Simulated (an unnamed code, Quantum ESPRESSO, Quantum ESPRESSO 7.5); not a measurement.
# Work function of Pb(100), 7 layers

How much energy does it take to lift an electron out of Pb(100), 7 layers, and how far do the settings matter?

Program: Quantum ESPRESSO 7.5. Level of theory: plane-wave DFT, PBE, GBRV ultrasoft pseudopotentials (geometry and cross-check by the unnamed code with PAW datasets; geometry under PBE). Results are calculated unless marked as measured.

**Measured values to reproduce.**

“Anisotropic work function of elemental crystals” (2019, arxiv:1902.07811) quotes from earlier work for Pb (polycrystalline sample, no single face): work function, loosely compared (polycrystalline sample, no single face) 4.25 eV.

Report form: the programs' logs are mostly left out.

## Step 1: Starting point

The cell holds 7 atoms: 7 Pb. Its edges and angles: a = 3.500 Å, b = 3.500 Å, c = 30.850 Å, α = 90.0°, β = 90.0°, γ = 90.0°. It derives from Pb. Vacuum lies along c.

## Step 2: Relaxation with the unnamed code

A relaxation in the unnamed code fixes the structure of this slab for the runs on it.

File input.yaml:

```yaml
crystal:
  lattice:
    - [3.5001785669, 0.0, 0.0]
    - [0.0, 3.5001785669, 0.0]
    - [0.0, 0.0, 30.85]
  atoms:
    - { symbol: Pb, position: [0.0, 0.0, 0.2593192869] }
    - { symbol: Pb, position: [0.5, 0.5, 0.3395461912] }
    - { symbol: Pb, position: [0.0, 0.0, 0.4197730956] }
    - { symbol: Pb, position: [0.5, 0.5, 0.5] }
    - { symbol: Pb, position: [0.0, 0.0, 0.5802269044] }
    - { symbol: Pb, position: [0.5, 0.5, 0.6604538088] }
    - { symbol: Pb, position: [0.0, 0.0, 0.7406807131] }
kpoints:
  mp_grid: { grid: [8, 8, 1] }
hamiltonian:
  xc: pbe
scf:
  occupations: { method: fermi_dirac, width: 0.1 }
  convergence: { dr2_threshold: 1.0e-08 }
efield:
  axis: 3
  dipole_correction: true
  ramp_position: 0.97
  ramp_width: 0.04
relax:
  f_tol: 0.01
  constraints: [{ sites: [2, 3, 4] }]
output:
  write_potential: true
  write_density: true
  volumetric_format: npy
```

Run with:

```bash
> dft run input.yaml --threads 4 --pin off --max-ram 8192MiB --backend cpu --events-out ev --progress --plain --runs-dir out
```

The job ended after 31 s (4 threads of Arm Neoverse V2, shared host; peak memory 0.71 GiB).

Relaxation path:

| step | energy less that of the first step (eV) | largest force component (eV/Å) |
| --- | --- | --- |
| 1 | 0.0000 | 0.4071 |
| 2 | -0.0840 | 0.1028 |
| 3 | -0.0925 | 0.0220 |
| 4 | -0.0928 | 0.0255 |
| 5 | -0.0931 | 0.0016 |

The atoms that moved most (Å):

```csv
atom,dx,dy,dz,length
Pb6,0.000,0.000,0.290,0.290
Pb2,0.000,0.000,-0.290,0.290
Pb7,0.000,0.000,0.226,0.226
Pb1,0.000,0.000,-0.226,0.226
```

The relaxation lowers the energy by 13 meV an atom. Held were the atoms numbered 3, 4 and 5; the forces quoted are those on the free ones.

Numbers from this step:

| Item | Value |
| --- | --- |
| free energy | -83344.5085 eV |
| energy at zero smearing | -83344.4548 eV |
| smearing term TS | 0.1073 eV |
| Fermi energy | 4.476 eV |
| symmetry operations | 8 |
| work function of the upper face | 3.807 eV |
| work function of the lower face | 3.807 eV |
| dipole along the normal | 1.88e-6 e·Å |

## Step 3: SCF with pw.x

The work function is the vacuum level less the Fermi level, so the run needs a vacuum wide enough for a flat potential.

Level of this step: plane-wave DFT, PBE, GBRV ultrasoft pseudopotentials (Quantum ESPRESSO 7.5).

File scf.in:

```
&control
  prefix = 'scf'
  outdir = './out'
  pseudo_dir = './pseudo'
  calculation = 'scf'
  tprnfor = .true.
/
&system
  ibrav = 0
  nat = 7
  ntyp = 1
  ecutwfc = 40
  ecutrho = 200
  occupations = 'smearing'
  smearing = 'mv'
  degauss = 0.02
/
&electrons
  conv_thr = 1e-07
  mixing_beta = 0.4
  electron_maxstep = 120
  mixing_mode = 'local-TF'
/
ATOMIC_SPECIES
  Pb  207.2000  pb_pbe_v1.uspp.F.UPF
CELL_PARAMETERS angstrom
  3.50017856690000 0.00000000000000 0.00000000000000
  0.00000000000000 3.50017856690000 0.00000000000000
  0.00000000000000 0.00000000000000 30.85000000000000
ATOMIC_POSITIONS crystal
  Pb  0.000000000000 0.000000000000 0.251987716734
  Pb  0.500000000000 0.500000000000 0.330137607711
  Pb  0.000000000000 0.000000000000 0.419773095600
  Pb  0.500000000000 0.500000000000 0.500000000000
  Pb  0.000000000000 0.000000000000 0.580226904400
  Pb  0.500000000000 0.500000000000 0.669862393761
  Pb  0.000000000000 0.000000000000 0.748012283665
K_POINTS automatic
  8 8 1 0 0 0
```

Run with:

```bash
> OMP_NUM_THREADS=1 mpirun -n 4 pw.x -nk 4 -in scf.in > scf.out
```

Read from the output:

```
free energy  : -15633.8385 eV
Fermi energy : 4.628 eV
```

The run needed 11 iterations to bring the estimated error under 1e-07 Ry; the largest force on any atom, held or free, is 0.14 eV/Å.

## Step 4: Electrostatic potential

plot_num = 11 writes the bare and Hartree potential. It leaves out exchange and correlation, which fade slowly, so it flattens close to the surface.

File pot.in:

```
&inputpp
  prefix = 'scf'
  outdir = './out'
  filplot = 'pot.dat'
  plot_num = 11
/
```

Run with:

```bash
> OMP_NUM_THREADS=1 mpirun -n 4 pp.x -in pot.in > pot.out
```

Read from the output:

| Item | Value |
| --- | --- |
| work function of the upper face | 3.842 eV |
| slope of the potential above | 6.24e-4 eV/Å |
| upper vacuum line continued to the top atoms, over the Fermi level | 3.839 eV |
| work function of the lower face | 3.842 eV |
| slope of the potential below | -4.06e-4 eV/Å |
| lower vacuum line continued to the bottom atoms, over the Fermi level | 3.840 eV |

The potential energy, planar mean oscillates, so the rows of the table below give means over windows of 2.51 Å about each position, cut where the curve ends. Its maxima inside the range that stand out by 2 % of the span (Å: eV): 9.0: -0.320, 11.5: 1.21, 14.2: 0.0102, 16.7: 0.0102, 19.3: 1.21, 21.8: -0.320. Its minima: 7.8: -13.5, 10.2: -13.5, 12.9: -13.5, 15.4: -13.5, 17.9: -13.5, 20.7: -13.5, 23.1: -13.5.

Electrostatic potential energy of an electron; zero at the Fermi level. Table of potential energy, planar mean by z; means over each step:

```csv
z (Å),"potential energy, planar mean (eV)"
1.25,3.84
3.76,3.83
6.27,0.257
8.79,-6.99
11.29,-4.85
13.80,-6.57
16.31,-6.59
18.82,-5.12
21.33,-6.79
23.84,-4.35
26.35,3.79
28.86,3.84
```

Electrostatic potential energy in the ca plane at fractional y = 0.000, with atoms of Pb within 0.2 Å of it. With pseudopotentials it is smooth inside the atoms' cores, unlike the true potential.

Values in eV, 5 rows by 16 columns, each cell a mean:
```
-42 -45  -1   3  -1 -44 -43   0   3   1 -34 -51  -4   3   4   4
 -6  -7   2   2   2  -6  -6   2   2   2  -4  -8   2   4   4   4
  1   1   2   1   2   1   1   2   1   2   1   0   3   4   4   4
-15 -16   1   2   1 -16 -15   1   2   2 -11 -19   0   4   4   4
-51 -54  -2   3  -2 -53 -51  -1   3   1 -42 -60  -5   3   4   4
```
Columns run along c (16.0 Å, from fractional 0.39 to 0.91 of the cell; values clipped at the 3rd and 97th percentile), rows up along a (3.5 Å). Atoms in or near the plane, at fractional coordinates: Pb at (0.42, 0.00), Pb at (0.58, 0.00), Pb at (0.75, 0.00).

The vacuum is flat to 0.6 meV/Å, so its level is well defined. Inside the slab the curve depends on the local part of the pseudopotentials; only the vacuum level has a meaning of its own.

## Step 5: Planar and running averages

A running mean over one period damps the atomic wiggles and leaves the mean of this pseudopotential's potential.

File avg.in:

```
1
pot.dat
1.0
499
3
4.6770721584
```

Run with:

```bash
> OMP_NUM_THREADS=1 average.x < avg.in > avg.out
```

Read from the output:

```
average.x's running mean inside the slab, on the run's own zero                  : -1.514 eV
mean potential by an exact Fourier window inside the slab, on the run's own zero : -1.514 eV
```

The potential energy (planar mean) oscillates, so the rows of the table below give means over windows of 2.6 Å about each position, cut where the curve ends. Its maxima inside the range that stand out by 2 % of the span (Å: eV): 9.0: -0.292, 11.6: 1.21, 14.2: 0.00335, 16.7: 0.00290, 19.3: 1.21, 21.9: -0.292. Its minima: 7.8: -13.5, 10.2: -13.5, 13.0: -13.5, 15.5: -13.5, 17.9: -13.5, 20.6: -13.5, 23.1: -13.5.

Electrostatic potential energy of an electron; zero at the Fermi level; window 2.4750 Å. Table of potential energy by z; means over each step:

```
z (Å)  planar mean (eV)  running mean (eV)
 1.30              3.84               3.84
 3.90              3.83               3.80
 6.50             -1.36              -1.29
 9.10             -7.22              -6.69
11.70             -5.00              -5.45
14.30             -6.85              -6.51
16.90             -6.79              -6.49
19.50             -5.04              -5.46
22.10             -7.16              -6.66
24.70             0.856             0.0311
27.30              3.84               3.82
29.90              3.84               3.84
```

Where the running mean is not flat inside, average.x's window, rounded to the grid, doesn't match the spacings there.

## Step 6: Density by pp.x

plot_num = 0 writes the valence density.

File rho.in:

```
&inputpp
  prefix = 'scf'
  outdir = './out'
  filplot = 'rho.dat'
  plot_num = 0
/
```

Run with:

```bash
> OMP_NUM_THREADS=1 mpirun -n 4 pp.x -in rho.in > rho.out
```

Read from the output:

| Property | Result |
| --- | --- |
| electrons by integration | 98.00 e |

The valence density, planar mean oscillates, so the rows of the table below give means over windows of 2.29 Å about each position, cut where the curve ends. Its maxima inside the range that stand out by 2 % of the span (Å: e/Å³): 7.9: 0.812, 10.1: 0.813, 13.1: 0.813, 15.5: 0.812, 17.7: 0.813, 20.8: 0.813, 23.0: 0.812. Its minima: 9.0: 0.156, 11.5: 0.100, 14.2: 0.143, 16.7: 0.143, 19.3: 0.100, 21.8: 0.156.

Mean over planes. Table of valence density, planar mean by z; means over each step:

```
z (Å)  valence density, planar mean (e/Å³)
 1.15                                    0
 3.44                               1.2e-4
 5.72                               0.0285
 8.02                                0.483
10.30                                0.481
12.59                                0.469
14.88                                0.471
17.18                                0.454
19.46                                0.338
21.75                                0.456
24.04                                0.311
26.34                              0.00147
28.62                               7.4e-6
```

Valence density in the ca plane at fractional y = 0.000, with atoms of Pb within 0.2 Å of it. It is the smooth field of the valence electrons, not physical close to the nuclei.

Ten even steps from '0' (0.0 e/Å³) to '9' (4.8 e/Å³), each cell a mean:
```
28896100000000498930000000002989510000000000
13542000000000145310000000001354100000000000
00110000000000001000000000000011000000000000
00000000000000000000000000000000000000000000
00000000000000000000000000000000000000000000
00000000000000000000000000000000000000000000
01221000000000023200000000000122100000000000
16984100000000279720000000001698310000000000
39267100000001581941000000003927610000000000
```
Columns run along c (16.0 Å, from fractional 0.39 to 0.91 of the cell), rows up along a (3.5 Å). Atoms in or near the plane, at fractional coordinates: Pb at (0.42, 0.00), Pb at (0.58, 0.00), Pb at (0.75, 0.00).

The density integrates to 98.000 electrons, as the 98 of the input ask.

## Step 7: Projected density of states

projwfc.x splits the states by atom and orbital; the spilling says how much the atomic basis misses.

File pdos.in:

```
&projwfc
  prefix = 'scf'
  outdir = './out'
  filpdos = 'pdos'
  Emin = -3.372
  Emax = 8.628
  DeltaE = 0.1
  ngauss = 0
  degauss = 0.01
/
```

Run with:

```bash
> OMP_NUM_THREADS=1 mpirun -n 4 projwfc.x -in pdos.in > pdos.out
```

Numbers from this step:

* spilling of the projection: 0.0015

Projected DOS an atom over height of the atomic layer and energy from the Fermi level. Columns are the atomic layers from the bottom up.

Ten even steps from '_' (0.00 states/eV) to '@' (1.04 states/eV), each cell a mean:
```
****++++++****
##==##--##==##
##--++--++--##
==--==++==--==
##==**++**==##
++==------==++
####++==++####
##**==**==**##
**@@%%@@%%@@**
--++======++--
::--======--::
__....::....__
______________
______________
______________
______________
______________
______________
..............
++**######**++
####++++++####
%%**********%%
```
Columns: height of the atomic layer (Å) from 7.77 to 23.1 (not evenly spaced); rows upwards: energy from the Fermi level (eV) from -8.00 to 1.50.

The atomic orbitals miss 0.1 % of the occupied states; for empty states the projections can miss much more.

## Step 8: Ground state: open boundaries by the effective screening medium

Open boundaries by another road: assume_isolated = 'esm' with bc1, the slab centred on z = 0.

File esm.in:

```
&control
  prefix = 'esm'
  outdir = './out'
  pseudo_dir = './pseudo'
  calculation = 'scf'
  tprnfor = .true.
/
&system
  ibrav = 0
  nat = 7
  ntyp = 1
  ecutwfc = 40
  ecutrho = 200
  occupations = 'smearing'
  smearing = 'mv'
  degauss = 0.02
  assume_isolated = 'esm'
  esm_bc = 'bc1'
/
&electrons
  conv_thr = 1e-07
  mixing_beta = 0.4
  electron_maxstep = 120
  mixing_mode = 'local-TF'
/
ATOMIC_SPECIES
  Pb  207.2000  pb_pbe_v1.uspp.F.UPF
CELL_PARAMETERS angstrom
  3.50017856690000 0.00000000000000 0.00000000000000
  0.00000000000000 3.50017856690000 0.00000000000000
  0.00000000000000 0.00000000000000 30.85000000000000
ATOMIC_POSITIONS crystal
  Pb  0.000000000000 0.000000000000 -0.248012283465
  Pb  0.500000000000 0.500000000000 -0.169862392489
  Pb  0.000000000000 0.000000000000 -0.080226904600
  Pb  0.500000000000 0.500000000000 -0.000000000200
  Pb  0.000000000000 0.000000000000 0.080226904200
  Pb  0.500000000000 0.500000000000 0.169862393561
  Pb  0.000000000000 0.000000000000 0.248012283465
K_POINTS automatic
  8 8 1 0 0 0
```

Run with:

```bash
> OMP_NUM_THREADS=1 mpirun -n 4 pw.x -nk 4 -in esm.in > esm.out
```

Read from the output:

```
free energy                                                    : -15633.8386 eV
Fermi energy                                                   : -3.842 eV
vacuum line at the lower end of the cell, over the Fermi level : 3.842 eV
vacuum line at the upper end of the cell, over the Fermi level : 3.842 eV
```

The potential energy, planar mean oscillates, so the rows of the table below give means over windows of 2.52 Å about each position, cut where the curve ends. Its maxima inside the range that stand out by 2 % of the span (Å: eV): -6.4: -0.318, -3.9: 1.21, -1.3: 0.0123, 1.3: 0.0123, 3.9: 1.21, 6.4: -0.318. Its minima: -7.7: -13.5, -5.3: -13.5, -2.5: -13.5, 0.0: -13.5, 2.5: -13.5, 5.3: -13.5, 7.7: -13.5.

Electrostatic potential energy of an electron; zero at the Fermi level. Table of potential energy, planar mean by z; means over each step:

| z (Å) | potential energy, planar mean (eV) |
| --- | --- |
| -14.16 | 3.84 |
| -11.64 | 3.83 |
| -9.12 | 0.0451 |
| -6.60 | -7.02 |
| -4.08 | -4.82 |
| -1.56 | -6.60 |
| 0.96 | -6.62 |
| 3.48 | -5.01 |
| 6.00 | -6.87 |
| 8.52 | -3.83 |
| 11.04 | 3.80 |
| 13.56 | 3.84 |

The vacuum levels are read from the outermost 0.7 Å of the cell on either side.

The run needed 18 iterations to bring the estimated error under 1e-07 Ry; the largest force on any atom, held or free, is 0.14 eV/Å.

The upper level is 3.842 eV against 3.842 eV from the periodic run.

## Step 9: Ground state: PBEsol, PseudoDojo norm-conserving

Next, another level on the same atoms.

Level of this step: plane-wave DFT, PBEsol, PseudoDojo norm-conserving pseudopotentials (Quantum ESPRESSO 7.5).

File dojo-pbesol.in:

```
&control
  prefix = 'dojo-pbesol'
  outdir = './out'
  pseudo_dir = './pseudo'
  calculation = 'scf'
  tprnfor = .true.
/
&system
  ibrav = 0
  nat = 7
  ntyp = 1
  ecutwfc = 48
  ecutrho = 192
  occupations = 'smearing'
  smearing = 'mv'
  degauss = 0.02
/
&electrons
  conv_thr = 1e-07
  mixing_beta = 0.4
  electron_maxstep = 120
  mixing_mode = 'local-TF'
/
ATOMIC_SPECIES
  Pb  207.2000  Pb.dojo-sr-pbesol-0.4.1-standard.upf
CELL_PARAMETERS angstrom
  3.50017856690000 0.00000000000000 0.00000000000000
  0.00000000000000 3.50017856690000 0.00000000000000
  0.00000000000000 0.00000000000000 30.85000000000000
ATOMIC_POSITIONS crystal
  Pb  0.000000000000 0.000000000000 0.251987716734
  Pb  0.500000000000 0.500000000000 0.330137607711
  Pb  0.000000000000 0.000000000000 0.419773095600
  Pb  0.500000000000 0.500000000000 0.500000000000
  Pb  0.000000000000 0.000000000000 0.580226904400
  Pb  0.500000000000 0.500000000000 0.669862393761
  Pb  0.000000000000 0.000000000000 0.748012283665
K_POINTS automatic
  8 8 1 0 0 0
```

Run with:

```bash
> OMP_NUM_THREADS=1 mpirun -n 4 pw.x -nk 4 -in dojo-pbesol.in > dojo-pbesol.out
```

Read from the output:

- free energy: -13384.1521 eV
- Fermi energy: 4.553 eV

## Step 10: Electrostatic potential

File dojo-pbesol.pot.in:

```
&inputpp
  prefix = 'dojo-pbesol'
  outdir = './out'
  filplot = 'dojo-pbesol.pot.dat'
  plot_num = 11
/
```

Run with:

```bash
> OMP_NUM_THREADS=1 mpirun -n 4 pp.x -in dojo-pbesol.pot.in > dojo-pbesol.pot.out
```

Numbers from this step:

| Quantity | Value |
| --- | --- |
| work function of the upper face | 3.938 eV |
| slope of the potential above | 5.13e-4 eV/Å |
| upper vacuum line continued to the top atoms, over the Fermi level | 3.935 eV |
| work function of the lower face | 3.938 eV |
| slope of the potential below | -3.33e-4 eV/Å |
| lower vacuum line continued to the bottom atoms, over the Fermi level | 3.936 eV |

The upper face goes from 3.842 eV (PBE, GBRV) to 3.938 eV, a change of +0.096 eV.

## Step 11: Self-consistent run: Wu-Cohen, GBRV ultrasoft

Level of this step: plane-wave DFT, Wu-Cohen, GBRV ultrasoft pseudopotentials made under PBE (Quantum ESPRESSO 7.5). input_dft overrides the functional of the files.

gbrv-wc.in is the input of step 9 with these lines changed:

```diff
@@ -1,3 +1,3 @@
 &control
-  prefix = 'dojo-pbesol'
+  prefix = 'gbrv-wc'
   outdir = './out'
@@ -11,4 +11,5 @@
   ntyp = 1
-  ecutwfc = 48
-  ecutrho = 192
+  ecutwfc = 40
+  ecutrho = 200
+  input_dft = 'wc'
   occupations = 'smearing'
@@ -24,3 +25,3 @@
 ATOMIC_SPECIES
-  Pb  207.2000  Pb.dojo-sr-pbesol-0.4.1-standard.upf
+  Pb  207.2000  pb_pbe_v1.uspp.F.UPF
 CELL_PARAMETERS angstrom
```

Run with:

```bash
> OMP_NUM_THREADS=1 mpirun -n 4 pw.x -nk 4 -in gbrv-wc.in > gbrv-wc.out
```

Numbers from this step:

| Quantity | Value |
| --- | --- |
| free energy | -15617.1680 eV |
| Fermi energy | 4.478 eV |

## Step 12: Electrostatic potential

File gbrv-wc.pot.in:

```
&inputpp
  prefix = 'gbrv-wc'
  outdir = './out'
  filplot = 'gbrv-wc.pot.dat'
  plot_num = 11
/
```

Run with:

```bash
> OMP_NUM_THREADS=1 mpirun -n 4 pp.x -in gbrv-wc.pot.in > gbrv-wc.pot.out
```

Numbers from this step:

```
work function of the upper face                                       : 3.925 eV
slope of the potential above                                          : 5.25e-4 eV/Å
upper vacuum line continued to the top atoms, over the Fermi level    : 3.923 eV
work function of the lower face                                       : 3.926 eV
slope of the potential below                                          : -3.41e-4 eV/Å
lower vacuum line continued to the bottom atoms, over the Fermi level : 3.924 eV
```

The upper face goes from 3.842 eV (PBE, GBRV) to 3.925 eV, a change of +0.083 eV.

(Part 1 of 2 ends here.)

[Logs are printed without paths, hosts, clocks, repeated set-up lines and the standing remarks that a program may print on its own settings, such as how far it seeks lower states.]

[Hosts, paths, dates, database ids (printed as entryN), source tags and the programs' standing remarks are cut or masked in the printed files.]

[Maps of the electrostatic potential energy from the unnamed code leave out the sawtooth potential of an applied field or a dipole correction, so their vacuum need not be flat; planar profiles and work functions include it.]
